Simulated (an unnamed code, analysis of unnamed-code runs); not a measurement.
# V_F (+1) in a 48-atom cell of ScOF (P2_1/c), part 2 of 2

How does the lattice of ScOF (P2_1/c) respond to V_F at charge +1, and which states lie at the filling edge? The model is a cell of 48 host atoms with 1 F taken out.

unnamed code; plane-wave PAW DFT, LDA; relaxation and single points of a defect supercell at fixed charge in a uniform background.

So far: Set-up; Relaxation, LDA.

**3. Single point on the relaxed structure**

Level of this step: plane-wave PAW DFT, LDA; single point of a charged defect supercell on the structure relaxed with LDA (unnamed code).

This run also reports how far each state near the gap is spread.

qp1.point/input.yaml reads:

```yaml
crystal:
  checkpoint: "../qp1.relax_smeared.run"
  host: checkpoint
total_charge: 1
basis:
  ecutwfc: 420
  xc_grid: 2
hamiltonian:
  xc: lda
kpoints:
  mp_grid: { grid: [1, 1, 1] }
scf:
  occupations: { method: fermi_dirac, width: 0.01 }
  max_iter: 100
output:
  forces: true
  eigenvalues: true
  charged_corrections:
    epsilon: [[3.33, 0.0, -0.09], [0.0, 4.06, 0.0], [-0.09, 0.0, 3.96]]
    static_epsilon: [[9.23, 0.0, -0.78], [0.0, 15.47, 0.0], [-0.78, 0.0, 14.34]]
    defect_position: [0.491538, 0.800134, 0.634296]
  eigenstates: { localisation: true }
  populations: true
  band_densities: [{ bands: [v1, v1] }, { bands: [c1, c1] }]
  write_density: true
  write_potential: true
  volumetric_format: npy
checkpoint:
  write: "../qp1.point.run"
  compress: false
  write_wavefunctions: false
  write_every: 100000
```

The run is started by

```console
$ dft run input.yaml --threads 4 --pin off --max-ram 7536MiB --backend cpu --events-out ev --progress --plain --runs-dir out
```

Numbers of over 12 decimals in the logs are rounded to 6 here.

What it wrote:

```text
[...]
crystal.checkpoint: the structure is that of <dir>, a `relax` run, at its step 6: its result, under lda at a charge of 1 e; 47 atoms read, 0 with a starting moment; no density is read with it (checkpoint.read); crystal.structure_sha256 for this input is
[...]
Crystal: 47 atoms, lattice volume = 523.915 Å³
Basis set: ecut = 420 eV, 10199 PW (Γ), exchange–correlation on 128×120×128 points (8 copies of the dense FFT grid, shifted against one another)
Bands: 235, of which v1, the nominal top of the filled ones, is band 188 counted from 1 (187 counted from 0)
Symmetry: 1 space group operations
[...]
k-points: 1
[...]
SCF iter   1: F=—  HF=-54324.214357 eV  |F-HF|=—  |Δ(HF+E_count)|=         —  Δρ=1.60e-2  dr2=1.27e0  ethr=1.77e-3  ⟨swp⟩=5.0  Hψ=852  notcnv=0  defer=21
[...]
SCF iter  10: F=-54323.914018 eV  HF=-54323.914018 eV  |F-HF|=3.93e-9  |Δ(HF+E_count)|=   2.83e-8  Δρ=1.60e-6  dr2=1.38e-8  ethr=2.66e-11  ⟨swp⟩=15.0  Hψ=1609  notcnv=0
SCF 1 converged in 10 iterations: F = -54323.914018 eV  dr2 = 1.38e-8
[...]
SCF converged after 10 iterations
Free energy (F): -54323.914018 eV
[...]
Internal energy: -54323.914018 eV  (E = F + TS)
E sigma→0 (E₀):  -54323.914018 eV
Fermi energy:    9.720987 eV
[...]
--- Forces (eV/Å), atoms counted from 1 ---
  atom   1  Sc    -0.00079816    -0.00158193    -0.00247980
  atom   2  Sc    -0.00254783    -0.00110093     0.00161204
  [... 8 atoms left out ...]
  atom  11  Sc     0.00161753     0.00111934     0.00119437
  [... 2 atoms left out ...]
  atom  14  Sc    -0.00189935    -0.00053212     0.00169046
  [... 6 atoms left out ...]
  atom  21  O     -0.00065054     0.00068167    -0.00015733
  [... 5 atoms left out ...]
  atom  27  O     -0.00029570     0.00032121    -0.00164351
  [... 9 atoms left out ...]
  atom  37  F     -0.00109232     0.00017741     0.00096092
  [... 1 atom left out ...]
  atom  39  F     -0.00093044     0.00112914    -0.00053285
  [... 3 atoms left out ...]
  atom  43  F     -0.00027677     0.00129935    -0.00042364
  [... 1 atom left out ...]
  atom  45  F     -0.00113287     0.00044341    -0.00035532
  atom  46  F      0.00038561     0.00081055    -0.00189891
  [... 1 atom left out ...]
  max |Σ_I F_I| component: 2.11e-5 eV/Å
[...]
F Makov-Payne    = n/a  (the rows are of the electrons' constant alone; dft place-levels tells what screens the charge)
[...]
--- Band table (eV) ---
[...]
--- Löwdin populations: 47 sites ---
  site symbol       q [e]
     0     Sc      9.8395
     1     Sc      9.8106
  [... 8 atoms left out ...]
    10     Sc      9.8384
  [... 2 atoms left out ...]
    13     Sc      9.8392
  [... 6 atoms left out ...]
    20      O      6.6695
  [... 5 atoms left out ...]
    26      O      6.6438
  [... 9 atoms left out ...]
    36      F      7.4554
  [... 1 atom left out ...]
    38      F      7.4571
  [... 3 atoms left out ...]
    42      F      7.4462
  [... 1 atom left out ...]
    44      F      7.4565
    45      F      7.4537
  [... 1 atom left out ...]
  spilling = 0.002699 (of n_electrons = 376.000000)
--- Band densities, each state counted as filled ---
  window                                       electrons  max residual (eV)  cut levels
  bands: [v1, v1]                               2.000000             3.5e-9           0
  bands: [c1, c1]                               2.000000             2.2e-4           0
```

Wall time 2.6 s (4 threads of Intel Xeon 6975P-C (Granite Rapids), shared host); peak memory 0.85 GiB; 8.3 s of CPU time.

From eigenstates.tsv, first k-point; energies on the run's zero. The participation number counts the atoms that a state is spread over, of 47; bands count from 0.

| spin | band | energy (eV) | occupation | participation | largest share on | share |
| --- | --- | --- | --- | --- | --- | --- |
| both | 182 | 7.328 | 2.00 | 16.8 | O25 | 0.11 |
| both | 183 | 7.341 | 2.00 | 13.6 | O24 | 0.13 |
| both | 184 | 7.415 | 2.00 | 14.4 | O20 | 0.13 |
| both | 185 | 7.475 | 2.00 | 16.2 | O29 | 0.11 |
| both | 186 | 7.507 | 2.00 | 15.6 | O32 | 0.14 |
| both | 187 | 7.580 | 2.00 | 14.5 | O23 | 0.14 |
| both | 188 | 11.862 | 0.00 | 9.5 | Sc11 | 0.24 |
| both | 189 | 12.189 | 0.00 | 18.4 | Sc2 | 0.11 |
| both | 190 | 12.230 | 0.00 | 21.1 | Sc4 | 0.09 |
| both | 191 | 12.266 | 0.00 | 24.3 | Sc13 | 0.08 |
| both | 192 | 12.434 | 0.00 | 17.0 | Sc5 | 0.14 |

Under LDA at the zone centre alone, the highest filled state is spread over 14 of 47 atoms, and the lowest empty one, 4.28 eV above it, is spread over 10 of 47 atoms.

Löwdin populations of the atoms near the centre, and their excess over far atoms of the same element, which can also hold differences between inequivalent host sites (the log counts sites from 0):

| atom | distance from the centre (Å) | electrons | excess |
| --- | --- | --- | --- |
| Sc11 | 2.24 | 9.838 | 0.029 |
| O21 | 2.27 | 6.670 | 0.040 |
| Sc14 | 2.31 | 9.839 | 0.029 |
| F43 | 2.34 | 7.446 | -0.004 |
| Sc1 | 2.36 | 9.839 | 0.030 |
| F46 | 2.45 | 7.454 | 0.004 |
| F37 | 2.64 | 7.455 | 0.006 |
| F39 | 2.64 | 7.457 | 0.007 |

Smooth density of the highest filled band in the ab plane at fractional z = 0.634, through the centre, with atoms of Sc and O and F within 0.45 Å of it.

Values in Å⁻³, 12 rows by 16 columns, each cell a mean:
```
0.00 0.01 0.00 0.00 0.00 0.00 0.00 0.00 0.00 0.00 0.00 0.00 0.00 0.00 0.00 0.00
0.00 0.00 0.00 0.00 0.00 0.00 0.00 0.00 0.00 0.00 0.00 0.00 0.00 0.01 0.00 0.00
0.00 0.00 0.00 0.00 0.00 0.00 0.00 0.00 0.00 0.00 0.00 0.00 0.00 0.03 0.05 0.01
0.00 0.00 0.00 0.00 0.00 0.00 0.00 0.00 0.00 0.00 0.00 0.00 0.00 0.01 0.02 0.00
0.00 0.00 0.00 0.00 0.00 0.00 0.00 0.00 0.00 0.04 0.05 0.00 0.00 0.00 0.00 0.00
0.00 0.00 0.00 0.00 0.00 0.00 0.01 0.00 0.02 0.16 0.14 0.01 0.00 0.00 0.00 0.00
0.00 0.00 0.00 0.00 0.00 0.00 0.00 0.00 0.00 0.04 0.09 0.01 0.00 0.00 0.00 0.00
0.00 0.00 0.00 0.00 0.00 0.00 0.00 0.00 0.00 0.01 0.01 0.00 0.00 0.00 0.00 0.00
0.00 0.00 0.00 0.00 0.00 0.00 0.01 0.00 0.00 0.00 0.00 0.00 0.00 0.00 0.00 0.00
0.00 0.00 0.00 0.00 0.00 0.00 0.00 0.00 0.00 0.01 0.00 0.00 0.00 0.00 0.00 0.00
0.00 0.00 0.00 0.00 0.00 0.00 0.00 0.00 0.00 0.00 0.00 0.00 0.00 0.00 0.00 0.00
0.00 0.02 0.02 0.00 0.00 0.00 0.00 0.00 0.00 0.00 0.00 0.00 0.00 0.00 0.00 0.00
```
Columns run along a (9.4 Å), rows up along b (8.3 Å). Atoms in or near the plane, at fractional coordinates: Sc at (0.37, 0.47), Sc at (0.88, 0.99), Sc at (0.09, 0.76), Sc at (0.59, 0.26), O at (0.38, 0.27), O at (0.87, 0.78), O at (0.13, 0.03), O at (0.63, 0.53), F at (0.98, 0.29), F at (0.66, 0.03).

Smooth density of the lowest empty band in the ab plane at fractional z = 0.634, through the centre, with atoms of Sc and O and F within 0.45 Å of it.

Ten steps, logarithmic in the rise over the least value, from '_' (-0.01 × 1e-2 Å⁻³) to '@' (9.51 × 1e-2 Å⁻³), each cell a mean:
```
______________..::::==++**##****==::....::..________
____________..::--==++####%%%%##**++==--::..________
__________..::--==++##%%%%@@%%%%##**==--::..________
____....::----==++**##%%@@@@@@%%##**++--::__::..____
::----====----==**##%%@@@@@@@@%%##**==--..::--::__..
==========----==**##%%@@@@@@%%##**++--::__::::__..::
----::........--++##%%@@@@@@%%##++==::..__..____..::
..________......++##%%@@@@%%##++==::____________....
__________----..==**%%@@@@##++--....________________
__________....__::++%%@@%%++::::====..______________
____......______::++%%%%--__..--++--________________
____......____::++%%@@%%==::..::==::________________
____....______..--**##--..____----::....____________
________________..----______..::--::....____________
________________..::::..____..----::....__________..
::..____________::++++--____..----..____________::--
--..__________..==**++..____::==--____....______::::
______________..::--::______--==::__........________
__________________....____..--==::..........________
________________......__..::----..__........________
______....______________..::--::..====::__..____..__
____..::..__________....::----::--####--______::::__
____..::________....::--==++++----**++........::....
```
Columns run along a (9.4 Å), rows up along b (8.3 Å). Atoms in or near the plane, at fractional coordinates: Sc at (0.37, 0.47), Sc at (0.88, 0.99), Sc at (0.09, 0.76), Sc at (0.59, 0.26), O at (0.38, 0.27), O at (0.87, 0.78), O at (0.13, 0.03), O at (0.63, 0.53), F at (0.98, 0.29), F at (0.66, 0.03).

Electrostatic potential energy in the ab plane at fractional z = 0.634, through the centre, with atoms of Sc and O and F within 0.45 Å of it. With pseudopotentials it is smooth inside the atoms' cores, unlike the true potential.

Values in eV, 12 rows by 16 columns, each cell a mean:
```
  8 -11  -5  11  13  14  14  13  13  13  13  12   8  -7 -19  -3
  6  -6  -6   6  12  14  13  12  12  12  13  13  11   4  -5   8
-19 -44 -31   3  12  13  12  12  12  13  13  13   9 -27 -33   1
-22 -33 -10   8  12  13  11  10  11  13  13  12   9  -9  -1   4
  4   5   6 -14   3   7  -3  -3   7   9   2   9  11  12  12  10
 13  13   9   2   7 -11 -38 -24   2 -24 -32   4  12  13  14  13
 13  13  13  12   6 -14 -27  -6   6 -11  -4  11  13  14  14  14
-11  12  13  12  10   4  -3   7   7  -4  -5   6  12  14  13  -7
-19  12  14  13  11 -22 -34  -2 -16 -43 -32   1  12  14   3 -33
  9  13  14  13   9 -13  -7   4 -21 -35 -13   8  13  13   9   0
  5   8   1   9  11  12  12  10   4   4   2 -11   8   6  -7  -8
  2 -24 -33   3  12  13  14  13  12  12  -4 -10   7 -10 -40 -26
```
Columns run along a (9.4 Å; values clipped at the 3rd and 97th percentile), rows up along b (8.3 Å). Atoms in or near the plane, at fractional coordinates: Sc at (0.37, 0.47), Sc at (0.88, 0.99), Sc at (0.09, 0.76), Sc at (0.59, 0.26), O at (0.38, 0.27), O at (0.87, 0.78), O at (0.13, 0.03), O at (0.63, 0.53), F at (0.98, 0.29), F at (0.66, 0.03).

From the caveats of place-levels on the LDA run of this state at the zone centre alone, each cut to its opening words:

- charge +1: it parts from the run at its places by a charge that spreads by about 1.6 Å along one vector (1.2 Å or more is wide), by its potential at epsilon [[3.33, 0, [...]
- charge +1: its only k-point is the zone centre, where a defect's energies can be off by tenths of an eV or more
- charge +1: its displacements don't fall off away from the defect: farther atoms stand 0.054 Å off the host's places

**4. What came out**

```
charge                                                                 : +1
total moment                                                           : none, the run has no spin polarisation
energy gained in the first finished relaxation of this state as set up : 2.69 eV, from the randomly displaced start
largest displacement from the ideal sites                              : 0.25 Å
atoms nearest to the centre                                            : Sc 2.24, O 2.27, Sc 2.31, F 2.34, Sc 2.36, F 2.45 Å
highest filled state at the first k-point                              : spread over 14 of 47 atoms
lowest empty state at the first k-point                                : 4.28 eV above it, spread over 10 of 47 atoms
```

What this shows: At charge +1 the cell relaxes by 2.69 eV from its start (a figure that depends in part on that start) in its first finished relaxation; after the last one (LDA) atoms stand up to 0.25 Å from the ideal sites; at the first k-point the highest filled state is spread over 14 of 47 atoms and the lowest empty one lies 4.28 eV above it. place-levels (LDA) holds charge +1 at 0 μB, and puts (+1/0) at 3.73 eV above the valence top, with a gap of 4.55 eV. The energy fell by 2.693 eV from the randomly displaced start; against the sites as typed, O21 ends farthest off, by 0.25 Å, once the mean shift is taken out. Against a neutral run at the same places, place-levels reads the difference in charge as wide (1.60 Å where it is widest against the cell, wide from 1.23 Å); the carrier so read can be that of either run. What this leaves open: sampling at the zone centre alone can move energies of charged and open-shell states by tenths of an eV or more in cells of this size; the images are only 8.3 Å apart; LDA makes the gap too small and tends to spread out bound carriers.

[Logs are printed without paths, hosts, clocks, repeated set-up lines and the standing remarks that a program may print on its own settings, such as how far it seeks lower states.]

[Hosts, paths, dates, database ids (printed as entryN), source tags and the programs' standing remarks are cut or masked in the printed files.]

[A defect's name tells the site on which it was built; relaxed atoms can leave that site.]

[For some hosts the program warned that the k-mesh of the response run may be too coarse for force constants and the static dielectric constant; such warnings are not shown here.]
